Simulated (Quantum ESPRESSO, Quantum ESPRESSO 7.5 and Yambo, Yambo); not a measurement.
# LiTaO3 (R3c): Bethe-Salpeter spectra with Yambo

Aim: the absorption spectrum of LiTaO3 (R3c) with electron-hole interaction, and what each part of the kernel does.

Method: LDA and many-body steps on it, plane waves, in Quantum ESPRESSO 7.5 and Yambo 5.3.0.

## (1) The starting structure

Symmetry: R3c, No. 161, trigonal system. Conventional cell: a = 5.154 Å, b = 5.154 Å, c = 13.783 Å, α = 90.00°, β = 90.00°, γ = 120.00°. Nearest to Li lie 6 O at 2.04 to 2.31 Å. Nearest to Ta lie 6 O at 1.91 to 2.07 Å. Nearest to O lie 2 Ta at 1.91 to 2.07 Å and 2 Li at 2.04 to 2.31 Å. Farther neighbours and most contacts between anions are not listed.

The cell and positions come from the Crystallography Open Database and are kept as given unless a step says otherwise. Spin-orbit coupling is left out unless a step names it.

## (2) Empty states on the mesh, 4×4×4 mesh, 189 bands

This step: Quantum ESPRESSO 7.5; DFT, LDA, plane waves, norm-conserving pseudopotentials.

The sums over transitions need many empty states on a uniform mesh; this step solves for them.

Contents of pw.in:

```
&control
  calculation = 'nscf'
  prefix = 'x'
  outdir = 'o'
  pseudo_dir = 'pseudo'
/
&system
  ibrav = 0
  nat = 10
  ntyp = 3
  ecutwfc = 72.0
  nbnd = 189
  force_symmorphic = .true.
/
&electrons
  conv_thr = 1e-9
  electron_maxstep = 80
  diago_full_acc = .true.
  diago_thr_init = 5e-6
/
ATOMIC_SPECIES
  Li 6.94 Li.upf
  Ta 180.95 Ta.upf
  O 15.999 O.upf
CELL_PARAMETERS angstrom
  2.5770000000 1.4878316437 4.5943333333
  -2.5770000000 1.4878316437 4.5943333333
  -0.0000000000 -2.9756632874 4.5943333333
ATOMIC_POSITIONS crystal
  Li 0.2808000000 0.2808000000 0.2808000000
  Li 0.7808000000 0.7808000000 0.7808000000
  Ta 0.0009000000 0.0009000000 0.0009000000
  Ta 0.5009000000 0.5009000000 0.5009000000
  O 0.1192700000 0.3637000000 0.7264300000
  O 0.7264300000 0.1192700000 0.3637000000
  O 0.3637000000 0.7264300000 0.1192700000
  O 0.2264300000 0.8637000000 0.6192700000
  O 0.8637000000 0.6192700000 0.2264300000
  O 0.6192700000 0.2264300000 0.8637000000
K_POINTS automatic
  4 4 4 0 0 0
```

Launch:

```sh
$ OMP_NUM_THREADS=1 mpirun -n 4 pw.x -nk 4 -in pw.in > pw.out
```

What it wrote:

```text
Program PWSCF v.7.5 starts

     This program is part of the open-source Quantum ESPRESSO suite
     for quantum simulation of materials; please cite
         "P. Giannozzi et al., J. Phys.:Condens. Matter 21 395502 (2009);
         "P. Giannozzi et al., J. Phys.:Condens. Matter 29 465901 (2017);
         "P. Giannozzi et al., J. Chem. Phys. 152 154105 (2020);
     in publications or presentations arising from this work. More details at

     Atomic positions and unit cell read from directory:
     o/x.save/

     Message from routine setup:
[...]
33.6949  33.6949  34.4207  34.4207  35.0821  35.0821  36.6815  36.6815
     [... 12 further rows ...]
    71.5855  71.5855  72.2561  72.2561  72.5931  72.5931  73.2495  73.2495
    74.0018  74.0018  74.3330  74.3330  75.3440

          k =-0.2655-0.1533 0.1986 (  7351 PWs)   bands (ev):

     [... further k-points ...]

     highest occupied, lowest unoccupied level (ev):     7.1769   10.9939

     XML data file, pseudopotentials, collected wavefunctions

=------------------------------------------------------------------------------=
   JOB DONE.
=------------------------------------------------------------------------------=
```

Wall time 66 s (4 MPI ranks of Arm Neoverse V1, shared host); peak memory 0.76 GiB; 4.4 min of CPU time.

This step gave:

```
gap                                                           : 3.817 eV
k of the valence top                                          : 0, 0, 0
k of the conduction bottom                                    : 0, 0, 0
least direct gap                                              : 3.817 eV
k points computed                                             : 14
lowest point of the top converged band, above the valence top : 67.3366 eV
```

On this mesh the gap is 3.817 eV.

The density comes from a self-consistent run that is not shown.

## (3) Conversion and set-up

This step: Yambo 5.3.0; conversion and set-up on LDA, plane waves, norm-conserving pseudopotentials.

The states are converted to the many-body program's format and the q mesh is built.

Launch:

```sh
$ (cd o/x.save; p2y > p2y.log; mv SAVE ../..); yambo > setup.log
```

What it wrote:

```text
 Yambo, version 5.3.0

 [02] CORE Variables Setup
 =========================

  [02.01] Unit cells
  ==================

  Cell kind             :  Unknown
  Atoms in the cell     :  Li  Ta  O
  number of Li atoms    :  2
  number of Ta atoms    :  2
  number of O  atoms    :   6

  List of atomic masses
  Mass of Li    :  6.940000
  Mass of Ta    :  180.9500
  Mass of O     :  15.99900

  List of atomic coordinates    : [cc]
  Li1       : -0.12442E-16  0.13452E-15   7.3137      order 1
  Li2       :  0.25789E-15 -0.17763E-15   20.337      order 2
[...]
Q [ 1]         [rlu]:  0.000000  0.000000  0.000000
 Q [ 2]         [rlu]: -0.10058E-16 -0.10058E-16  0.25000
 Q [ 3]         [rlu]:  0.20117E-16  0.20117E-16 -0.50000
[...]
Q [ 8]         [rlu]:  0.250000  0.250000  0.250000
 Q [ 9]         [rlu]:  0.250000  0.250000  0.500000
 Q [10]         [rlu]:  0.250000  0.250000 -0.250000
 Q [11]         [rlu]:  0.250000  0.500000  0.500000
 Q [12]         [rlu]:  0.250000  0.500000  0.750000
 Q [13]         [rlu]: -0.500000 -0.500000 -0.500000
 Q [14]         [rlu]: -0.25000      0.23868E-16 -0.50000

  [03.01] X indexes
  =================

   [03.01.01] Sigma indexes
   ========================

 [06] Game Over & Game summary
```

## (4) Screening and self-energy, 4×4×4 mesh, 189 bands, screening to 122.5 eV

Now the one-shot GW correction: screening in the RPA, then the self-energy of the levels asked for.

This step: G0W0 on LDA, plane waves, norm-conserving pseudopotentials.

Contents of gw1.in:

```
HF_and_locXC
gw0
dyson
ppa
em1d
rim_cut
RandQpts= 1000000
RandGvec= 1 RL
EXXRLvcs= 72 Ry
VXCRLvcs= 288 Ry
Chimod= "HARTREE"
% BndsRnXp
 1 | 189 |
%
NGsBlkXp= 9 Ry
% LongDrXp
 1 | 1 | 1 |
%
% GbndRnge
 1 | 189 |
%
DysSolver= "n"
ExtendOut
PPAPntXp= 27.21138 eV
% QPkrange
 1 | 1 | 33 | 36 |
%
```

Launch:

```sh
$ OMP_NUM_THREADS=2 mpirun -n 2 yambo -F gw1.in -J gw1 -C gw1 > gw1.log
```

What it wrote:

```text
 Yambo, version 5.3.0

 [02] CORE Variables Setup
 =========================

  [... cell, symmetries and grids as in the set-up ...]

  [02.05] Energies & Occupations
  ==============================

  [X] === General ===
  [X] Electronic Temperature                        :  0.000000  0.000000 [eV K]
  [X] Bosonic    Temperature                        :  0.000000  0.000000 [eV K]
  [X] Finite Temperature mode                       : no
  [X] El. density                                   :  0.64338E+24 [cm-3]
[...]
Sc/G damping                                     :  0.100000 ev
   Sc bands terminator                              : no
   Sx RL components                                 :   7337

   QP @ state[ 1 ] K range                          :  1  1
   QP @ state[ 1 ] b range                          :   33   36
   GF energies kind                                 : Slater exchange(X)+Perdew & Wang(C)
   GF WF`s kind                                     : Slater exchange(X)+Perdew & Wang(C)
   Xs energies kind                                 : Slater exchange(X)+Perdew & Wang(C)
   Xs WF`s kind                                     : Slater exchange(X)+Perdew & Wang(C)

 [11] Game Over & Game summary
```

This step gave:

```yaml
g0w0_gap_on_the_points_computed: 5.757 eV
starting_gap_on_the_mesh: 3.817 eV
k_of_the_valence_top: 0, 0, 0
k_of_the_conduction_bottom: 0, 0, 0
least_direct_g0w0_gap_on_the_computed_points: 5.757 eV
```

The gap on the mesh goes from 3.82 eV to 5.76 eV, a correction of +1.94 eV.

The gap opens by 1.940 eV; the next steps shift the empty bands rigidly by 1.940 eV.

## (5) Excitons

Optical absorption needs the electron-hole interaction, solved here in a basis of vertical transitions on the mesh.

This step: Bethe-Salpeter equation on LDA with a scissors shift, plane waves, norm-conserving pseudopotentials.

Contents of bse3.in:

```
optics
bss
bse
em1s
dipoles
rim_cut
RandQpts= 1000000
RandGvec= 1 RL
Chimod= "HARTREE"
BSKmod= "SEX"
BSEmod= "resonant"
BSSmod= "d"
BSENGexx= 30 Ry
BSENGBlk= 6 Ry
% BSEQptR
 1 | 1 |
%
% BSEBands
 24 | 43 |
%
% BEnRange
 0 | 11 | eV
%
% BDmRange
 0.1 | 0.1 | eV
%
BEnSteps= 111
% BLongDir
 1 | 0 | 0 |
%
% BndsRnXs
 1 | 106 |
%
NGsBlkXs= 6 Ry
% LongDrXs
 1 | 1 | 1 |
%
% KfnQP_E
 1.94 | 1.0 | 1.0 |
%
WRbsWF
```

Launch:

```sh
$ OMP_NUM_THREADS=2 mpirun -n 2 yambo -F bse3.in -J bse3 -C bse3 > bse3.log
```

What it wrote:

```text
 Yambo, version 5.3.0

 [02] CORE Variables Setup
 =========================

  [... cell, symmetries and grids as in the set-up ...]

  [02.05] Energies & Occupations
  ==============================

  [X] === General ===
  [X] Electronic Temperature                        :  0.000000  0.000000 [eV K]
  [X] Bosonic    Temperature                        :  0.000000  0.000000 [eV K]
  [X] Finite Temperature mode                       : no
  [X] El. density                                   :  0.64338E+24 [cm-3]
  [X] Fermi Level                                   :  7.176938 [eV]

  [X] === Gaps and Widths ===
  [X] Conduction Band Min                           :  3.816912 [eV]
  [X] Valence Band Max                              :  0.000000 [eV]
  [X] Filled Bands                                  :   34
  [X] Empty Bands                                   :   35  189
  [X] Direct Gap                                    :  3.816912 [eV]
  [X] Direct Gap localized at k                     :  1
  [X] Indirect Gap                                  :  3.816912 [eV]
  [X] Indirect Gap between kpts                     :  1  1
  [X] Last valence band width                       :  0.296142 [eV]
  [X] 1st conduction band width                     :  1.376699 [eV]

 [03] Transferred momenta grid and indexing
 ==========================================

 [BZ sampling] Q-grid is User defined and/or read from the database

 IBZ Q-points                                      :  14
 BZ  Q-points                                      :   64

 K/Q-points units:
 rlu = crystal or reduced units; cc = cartesian coordinates; iku = interal k-units

 Q [ 1]         [rlu]:  0.000000  0.000000  0.000000
 Q [ 2]         [rlu]: -0.10058E-16 -0.10058E-16  0.25000
 Q [ 3]         [rlu]:  0.20117E-16  0.20117E-16 -0.50000
 Q [ 4]         [rlu]:  0.35394E-16  0.25000      0.25000
 Q [ 5]         [rlu]:  0.87154E-16  0.25000      0.50000
 Q [ 6]         [rlu]:  0.64481E-16  0.25000     -0.25000
 Q [ 7]         [rlu]: -0.70789E-16 -0.50000     -0.50000
 Q [ 8]         [rlu]:  0.250000  0.250000  0.250000
 Q [ 9]         [rlu]:  0.250000  0.250000  0.500000
 Q [10]         [rlu]:  0.250000  0.250000 -0.250000
 Q [11]         [rlu]:  0.250000  0.500000  0.500000
 Q [12]         [rlu]:  0.250000  0.500000  0.750000
 Q [13]         [rlu]: -0.500000 -0.500000 -0.500000
 Q [14]         [rlu]: -0.25000      0.23868E-16 -0.50000

  [03.01] X + BSE indexes
  =======================

   [03.01.01] Sigma indexes
   ========================

 [04] Coloumb potential Random Integration (RIM)
 ===============================================

  [04.01] RIM initialization
  ==========================

  * Diagonal components only detected *

  8 x (sBL volume)        :  0.043472 [a.u.]
  sBZ random points       :  1000000
  Points outside the sBZ  :   8000799
  RL volume               :  0.347777 [a.u.]
  Integrated volume       :  0.347742 [a.u.]

  [04.02] RIM integrals
  =====================

  Gamma point sphere radius             :  0.063780 [a.u.]
  Points outside the sphere             :   799533
  [Int_sBZ(q=0) 1/q^2]*(Vol_sBZ)^(-1/3) =:  7.758392
                                 should be <:  7.795600

  Summary of Coulomb integrals for non-metallic bands |Q|[au] RIM/Bare

  Q [1] 0.100000E-4 0.995227 * Q [8] 0.180925 1.043573
  Q [2] 0.195750 1.071605 * Q [4] 0.221877 1.064234
  Q [9] 0.304753 1.024188 * Q [6] 0.322557 1.027528
  Q [11] 0.354413 1.017041 * Q [13] 0.361850 1.012235
  Q [5] 0.369834 1.019843 * Q [14] 0.369834 1.019140
  Q [10] 0.377308 1.019904 * Q [3] 0.391500 1.017298
  Q [7] 0.443754 1.013013 * Q [12] 0.484746 1.009754

 [WARNING] [Xs] User bands 1-106 break level degeneracy

 [WARNING] [BS] User bands 24-43 break level degeneracy

 [05] External/Internal QP corrections
 =====================================

 [QP_apply] Action to be applied: USER defined scissor

  [05.01]  QP corrections report
  ==============================

  [K+QP] === General ===
[...]
[K+QP] Direct Gap                                 :  5.756912 [eV]
  [K+QP] Direct Gap localized at k                  :  1
  [K+QP] Indirect Gap                               :  5.756912 [eV]
  [K+QP] Indirect Gap between kpts                  :  1  1
  [K+QP] Last valence band width                    :  0.296142 [eV]
  [K+QP] 1st conduction band width                  :  1.376699 [eV]

  [coarse-grid] Minimum Bare Gap        [ev]:  3.816912
  [coarse-grid] Minimum Gap Correction  [ev]:  1.940000

  Eqp @ K [ 1]
  -66.82710 -66.82254 -41.43875 -41.43551 -33.49479 -33.49479 -33.45924 -33.38299
  -33.38299 -33.32740 -17.04632 -16.10386 -16.10386 -15.10115 -14.94341 -14.94341
  -4.770568 -4.676648 -4.676648 -4.336328 -4.336328 -4.050611 -2.321227 -2.321227
  -2.143407 -1.296479 -0.756000 -0.659425 -0.659425 -0.467978 -0.467978 -0.362202
  -0.512196E-8   0.00000      5.75691      5.75691      6.10655      7.83987      7.83987      8.38040
    8.81501  10.93958  10.93958  12.14143  13.35647  13.35647  14.36743  14.41841
[...]
Eqp @ K [ 2]
[...]
Eqp @ K [ 3]
[...]
Eqp @ K [ 4]
[...]
Eqp @ K [ 5]
[...]
Eqp @ K [ 6]
[...]
Eqp @ K [ 7]
[...]
Eqp @ K [ 8]
[...]
Eqp @ K [ 9]
[...]
-33.36856 -33.35666 -16.44963 -16.11608 -15.89482 -15.38010 -15.33466 -15.25159
     [... 37 further rows ...]
   18.72777  19.30718  19.84626  20.63315  20.90299  21.50952  22.25285  22.63390
   22.96552  23.60789  23.88731  24.80136  25.66898  26.25897  26.97690  27.95228

 [06] Dipoles
 ============

  [06.01] Setup: observables and procedures
  =========================================

  [WARNING] [x,Vnl] slows the Dipoles computation. To neglect it rename the ns.kb_pp file

  [WARNING] [r,Vnl^pseudo] included in position and velocity dipoles.

  [WARNING] In case H contains other non local terms, these are neglected

 [07] Static Dielectric Matrix
 =============================

 [WR./bse3//ndb.em1s]------------------------------------------------------------
  Brillouin Zone Q/K grids (IBZ/BZ)                :   14   64   14   64
  RL vectors                                       :   8917 [WF]
  Coulomb cutoff potential                         : none
  Electronic Temperature                           :  0.000000 [K]
  Bosonic    Temperature                           :  0.000000 [K]
  Static diel. fun.  energies                      : Slater exchange(X)+Perdew & Wang(C)
  wavefunctions                                    : Slater exchange(X)+Perdew & Wang(C)
  Global Gauge                                     : length
  X matrix size                                    :  181
  X band range                                     :    1  106
  X e/h energy range                               : -1.000000 -1.000000 [eV]
  X Time ordering                                  : T
  X Hxc Kernel                                     : HARTREE
  X Drude frequency                                :  0.000000  0.000000
  X poles                                          :  100.0000 [o/o]
  RL vectors in the sum                            :   8917
  [r,Vnl] included                                 : yes
  Field direction                                  :  0.577350E-5  0.577350E-5  0.577350E-5
  BZ energy Double Grid                            : no
  BZ energy DbGd points                            : 0
  BZ Q point size factor                           : -1.000000
  X Optical Averaged directions                    : none

 [08] Bethe Salpeter Equation driver
 ===================================

  [08.01] Bethe Salpeter Equation @q1
  ===================================

   [08.01.01] Transition pre-analysis @q1
   ======================================

   [08.01.02] Transition Groups build-up @q1
   =========================================

   [BSK] Transition groups (total):  28
   [BSK] Size (resonant):   6336
   [BSK]         (total):   6336
   [BSK] N. of matrices :  1

   [08.01.03] Loading Dipoles @q1
   ==============================

   [08.01.04] Independent Particles properties @q1
   ===============================================

   ==========================================================

   [BSE] Exchange components :  1965
   [BSE] Correlation components :   181   731

    [08.01.05.01] Screened interaction header I/O
    =============================================

    [08.01.05.02] Main kernel loop
    ==============================

    [08.01.05.03] Wave-Function Phases
    ==================================

    [BSE] WF phases found       :  83.51190 [o/o]

   [08.01.06] BSE solver(s) @q1
   ============================

   [08.01.07] Diago Solver @q1
   ===========================

 [11] Game Over & Game summary
```

This step gave:

```
transitions in the window                                      : 6336
direct gap of the transition levels                            : 5.757 eV
lowest state                                                   : 5.207 eV
first strong exciton (over a fiftieth of the strongest listed) : 5.253 eV
binding of the lowest state below the direct gap               : 0.5498 eV
Coulomb term of one mesh cell                                  : 0.4341 eV
```

The binding is 1.3 times the screened Coulomb term of one mesh cell (0.43 eV), so it is not shown settled.

The lowest state lies at 5.207 eV, 0.550 eV under the direct gap.

Lines within 3 meV are set at the lowest of them, and the highest group, which the list may cut short, is left out. Lines of the exciton spectrum (strongest = 100):

| position (eV) | lines merged | strength, relative |
| --- | --- | --- |
| 5.207 | 1 | 0.0 |
| 5.253 | 2 | 2.3 |
| 5.272 | 1 | 0.0 |
| 5.353 | 2 | 43 |
| 5.395 | 1 | 0.0 |
| 5.476 | 3 | 7.3 |
| 5.511 | 3 | 15 |
| 5.534 | 1 | 0.2 |
| 5.545 | 3 | 100 |
| 5.551 | 2 | 7.4 |
| 5.590 | 2 | 10 |

The ε₂ has structure finer than the step of the table below, so its rows give means over 0.5 eV, whole bins alone (the curve runs from 0 to 11 eV). Peaks (eV: height): BSE 5.60: 10.9, 10.30: 6.17; no electron-hole interaction 7.60: 9.47.

Field along x; broadening 0.1 eV; transition window only. Limits: finite bands, cutoff and mesh; no spin-orbit coupling; exciton not shown settled in the k mesh. ε₂ against photon energy; means over each step:

| photon energy (eV) | BSE | no electron-hole interaction |
| --- | --- | --- |
| 0.5 | 0.0217 | 0.0167 |
| 1.0 | 0.0258 | 0.0193 |
| 1.5 | 0.0312 | 0.0226 |
| 2.0 | 0.0387 | 0.0269 |
| 2.5 | 0.0495 | 0.0326 |
| 3.0 | 0.0661 | 0.0405 |
| 3.5 | 0.0940 | 0.0520 |
| 4.0 | 0.148 | 0.0697 |
| 4.5 | 0.285 | 0.1000 |
| 5.0 | 1.11 | 0.162 |
| 5.5 | 8.06 | 0.381 |
| 6.0 | 8.25 | 2.08 |
| 6.5 | 6.15 | 6.09 |
| 7.0 | 5.30 | 7.46 |
| 7.5 | 3.71 | 8.57 |
| 8.0 | 2.38 | 7.51 |
| 8.5 | 2.03 | 4.35 |
| 9.0 | 2.31 | 2.94 |
| 9.5 | 2.80 | 2.01 |
| 10.0 | 3.45 | 1.78 |
| 10.5 | 4.32 | 1.81 |

The program warns that the window of bands cuts a degenerate level, which breaks the symmetry of states and spectrum.

(Part 1 of 3 ends here.)

[Paths, hosts, dates, memory and timing lines, banners, echoed tables and standing remarks are left out of the program output.]

[Logs are printed without paths, hosts, clocks, repeated set-up lines and the standing remarks that a program may print on its own settings, such as how far it seeks lower states.]

[Runs of the session that timed out or met a known fault of the program may be left out.]

[Hosts, paths, dates, database ids (printed as entryN), source tags and the programs' standing remarks are cut or masked in the printed files.]
